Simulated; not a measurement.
## Cobalt: parallel and opposed starts

A self-consistent run ends on one state, which hangs on the start. Several orders of Cobalt are therefore started and their energies compared.

Main program and level: unnamed code; PBEsol; plane-wave spin-polarised DFT, collinear, default PAW files, self-consistent single point.

This is a report of a sequence of runs, with most program output left out.

In doubt: warnings of the run leave room for a lower electronic state (steps 4, 5, 7), so energies may not be the lowest and differences between runs may mislead.

### Step 1. Starting point

Symmetry: P6_3/mmc, No. 194, hexagonal system. The conventional cell has a = 2.507 Å, b = 2.507 Å, c = 4.070 Å, α = 90.00°, β = 90.00°, γ = 120.00°. Nearest to Co lie 12 Co at 2.50 to 2.51 Å.

### Step 2. Order 1, typed as ferro ++

A self-consistent run from these starting moments shows which magnetic state they lead to.

All moments start parallel, the simplest order.

The input, input.yaml:

```yaml
crystal:
  lattice:
    - [2.5074, 0.0, 0.0]
    - [-1.2537, 2.1714720974, 0.0]
    - [0.0, 0.0, 4.0699]
  atoms:
    - { symbol: Co, position: [0.3333333333, 0.6666666667, 0.25], spin: 2.0 }
    - { symbol: Co, position: [0.6666666667, 0.3333333333, 0.75], spin: 2.0 }
magnetization:
  spin_polarized: true
kpoints:
  mp_grid: { grid: [18, 18, 10] }
hamiltonian:
  xc: pbesol
scf:
  occupations: { method: fermi_dirac, width: 0.1 }
checkpoint:
  write: ground.run
  compress: false
  write_wavefunctions: false
  write_every: 100000
```

The run is started by

```console
> dft run input.yaml --threads 4 --pin off --max-ram 8192MiB --backend cpu --events-out ev --progress --plain --runs-dir out
```

Elapsed: 4.1 s, on 4 threads of Arm Neoverse V1, shared host; peak memory 0.48 GiB; 14 s of CPU time.

Site moment by atom:

```tsv
atom	site moment (μB)
Co1	1.69
Co2	1.69
```

The run ends ferromagnetic, with moments up to 1.69 μB.

### Step 3. Run 2 (antiferro +−)

Now an order with opposed moments, at the same cutoff and smearing.

input.yaml, the sections that differ from step 2:

```yaml
crystal:
  lattice:
    - [2.5074, 0.0, 0.0]
    - [-1.2537, 2.1714720974, 0.0]
    - [0.0, 0.0, 4.0699]
  atoms:
    - { symbol: Co, position: [0.3333333333, 0.6666666667, 0.25], spin: 2.0 }
    - { symbol: Co, position: [0.6666666667, 0.3333333333, 0.75], spin: -2.0 }
# magnetization, kpoints, hamiltonian, scf, checkpoint: as in step 2
```

It took 14 s on 4 threads; peak memory 0.55 GiB.

Site moment by atom:

```tsv
atom	site moment (μB)
Co1	1.69
Co2	1.69
```

The run ends ferromagnetic, with moments up to 1.69 μB; some typed moments turned over.

### Step 4. Start 3: antiferro q=(0,0,1/2) +−+−

Wavevectors q are in fractions of the reciprocal vectors of the first cell as typed.

This order needs a doubled cell of 4 atoms.

input.yaml, the sections that differ from step 3:

```yaml
crystal:
  lattice:
    - [2.5074, 0.0, 0.0]
    - [-1.2537, 2.1714720974, 0.0]
    - [0.0, 0.0, 8.1398]
  atoms:
    - { symbol: Co, position: [0.3333333333, 0.6666666667, 0.125], spin: 2.0 }
    - { symbol: Co, position: [0.3333333333, 0.6666666667, 0.625], spin: -2.0 }
    - { symbol: Co, position: [0.6666666667, 0.3333333333, 0.375], spin: 2.0 }
    - { symbol: Co, position: [0.6666666667, 0.3333333333, 0.875], spin: -2.0 }
kpoints:
  mp_grid: { grid: [18, 18, 5] }
# magnetization, hamiltonian, scf, checkpoint: as in step 3
```

Wall time 10 s (4 threads); peak memory 0.79 GiB; 38 s of CPU time.

Site moment by atom:

```tsv
atom	site moment (μB)
Co1	1.47
Co2	-1.47
Co3	1.47
Co4	-1.47
```

The run ends antiferromagnetic, with moments up to 1.47 μB, 115 meV an atom above the first run in free energy.

### Step 5. Order 4, typed as antiferro q=(0,1/2,1/2) +−+−

The cell is doubled to 4 atoms to hold this order.

This run holds the same structure in another cell (b 2.507 → 5.015 Å, c 8.140 → 4.780 Å, α 90.0 → 58.4°, β 90.0 → 105.2°).

input.yaml, the sections that differ from step 4:

```yaml
crystal:
  lattice:
    - [2.5074, 0.0, 0.0]
    - [-2.5074, 4.3429441948, 0.0]
    - [-1.2537, 2.1714720974, 4.0699]
  atoms:
    - { symbol: Co, position: [0.3333333333, 0.2083333333, 0.25], spin: 2.0 }
    - { symbol: Co, position: [0.3333333333, 0.7083333333, 0.25], spin: -2.0 }
    - { symbol: Co, position: [0.6666666667, 0.7916666666, 0.75], spin: 2.0 }
    - { symbol: Co, position: [0.6666666667, 0.2916666666, 0.75], spin: -2.0 }
kpoints:
  mp_grid: { grid: [17, 17, 17] }
# magnetization, hamiltonian, scf, checkpoint: as in step 4
```

It took 2.2 min on 4 threads; peak memory 4.3 GiB; 8.3 min of CPU time.

The run ends antiferromagnetic, with moments up to 0.731 μB, 203 meV an atom above the first run in free energy.

### Step 6. Order 5, typed as antiferro q=(0,1/2,0) +−−+

This order needs a doubled cell of 4 atoms.

This run holds the same structure in another cell (c 4.780 → 4.070 Å, α 58.4 → 90.0°, β 105.2 → 90.0°).

input.yaml, the sections that differ from step 5:

```yaml
crystal:
  lattice:
    - [2.5074, 0.0, 0.0]
    - [-2.5074, 4.3429441948, 0.0]
    - [0.0, 0.0, 4.0699]
  atoms:
    - { symbol: Co, position: [0.3333333333, 0.3333333334, 0.25], spin: 2.0 }
    - { symbol: Co, position: [0.3333333333, 0.8333333333, 0.25], spin: -2.0 }
    - { symbol: Co, position: [0.6666666667, 0.1666666666, 0.75], spin: -2.0 }
    - { symbol: Co, position: [0.6666666667, 0.6666666666, 0.75], spin: 2.0 }
kpoints:
  mp_grid: { grid: [18, 9, 10] }
# magnetization, hamiltonian, scf, checkpoint: as in step 5
```

Elapsed: 38 s, on 4 threads; peak memory 1.1 GiB; 2.4 min of CPU time.

The run ends ferromagnetic, with moments up to 1.69 μB; some typed moments turned over.

### Step 7. Run 6 (antiferro q=(0,1/2,0) +−+−)

The cell is doubled to 4 atoms to hold this order.

input.yaml, the sections that differ from step 6:

```yaml
crystal:
  lattice:
    - [2.5074, 0.0, 0.0]
    - [-2.5074, 4.3429441948, 0.0]
    - [0.0, 0.0, 4.0699]
  atoms:
    - { symbol: Co, position: [0.3333333333, 0.3333333334, 0.25], spin: 2.0 }
    - { symbol: Co, position: [0.3333333333, 0.8333333333, 0.25], spin: -2.0 }
    - { symbol: Co, position: [0.6666666667, 0.1666666666, 0.75], spin: 2.0 }
    - { symbol: Co, position: [0.6666666667, 0.6666666666, 0.75], spin: -2.0 }
# magnetization, kpoints, hamiltonian, scf, checkpoint: as in step 6
```

The job ended after 2.9 min (4 threads; peak memory 1.5 GiB).

The run ends ferromagnetic, with moments up to 1.69 μB; some typed moments turned over.

### Step 8. Ranking

Lowest of the starts tried; no proof of the ground state; «order kept» is no where a typed moment turned over or fell under 0.15 μB. Ranking, by row:

```tsv
typed order	final state	order kept	energy over the lowest (meV an atom)	energy (meV a magnetic atom)	largest moment (μB)	net moment (μB a cell)	atoms
antiferro +-	ferromagnetic	no	0	0	1.686	3.23	2
antiferro q=(0,1/2,0) +--+	ferromagnetic	no	0	0	1.686	6.46	4
ferro ++	ferromagnetic	yes	0	0	1.686	3.23	2
antiferro q=(0,1/2,0) +-+-	ferromagnetic	no	0	0	1.686	-6.46	4
antiferro q=(0,0,1/2) +-+-	antiferromagnetic	yes	115.1	115.1	1.473	0	4
antiferro q=(0,1/2,1/2) +-+-	antiferromagnetic	yes	203.1	203.1	0.731	0	4
```

### Step 9. Outcome

```yaml
lowest_state_found: ferromagnetic (typed antiferro +−)
largest_site_moment_in_that_state: 1.69 μB
net_moment_a_cell_in_that_state: 3.23 μB
next_state: antiferromagnetic, 115 meV a magnetic atom higher
```

What this shows: Of the runs that finished, the ferromagnetic state from the start «antiferro +−» lies lowest, with moments up to 1.69 μB, 115 meV a magnetic atom below the next, an antiferromagnetic state. 3 of 6 starts lost or turned typed moments, so their energies belong to the state reached, not the one typed.

To bear in mind: The k meshes of the cells are not all equivalent, which blurs small differences. Only free energies at a smearing of 0.1 eV are compared; with states at the Fermi level the differences shift at zero width. Only 3 distinct end states were reached, which is no proof of the ground state: further patterns and wavevectors are not in the ranking. The cell is a database entry; whether it is the phase that this substance takes at low temperature was not checked, so the results belong to this structure alone.

[Logs and program files are shortened in this print: banners, set-up blocks, solver, clock and traceback lines can be left out without a mark of their own.]

[Logs are printed without paths, hosts, clocks, repeated set-up lines and the standing remarks that a program may print on its own settings, such as how far it seeks lower states.]

[Hosts, paths, dates, database ids (printed as entryN), source tags and the programs' standing remarks are cut or masked in the printed files.]

[Where a cell is said to come from a database of computed structures, the database is the Materials Project.]
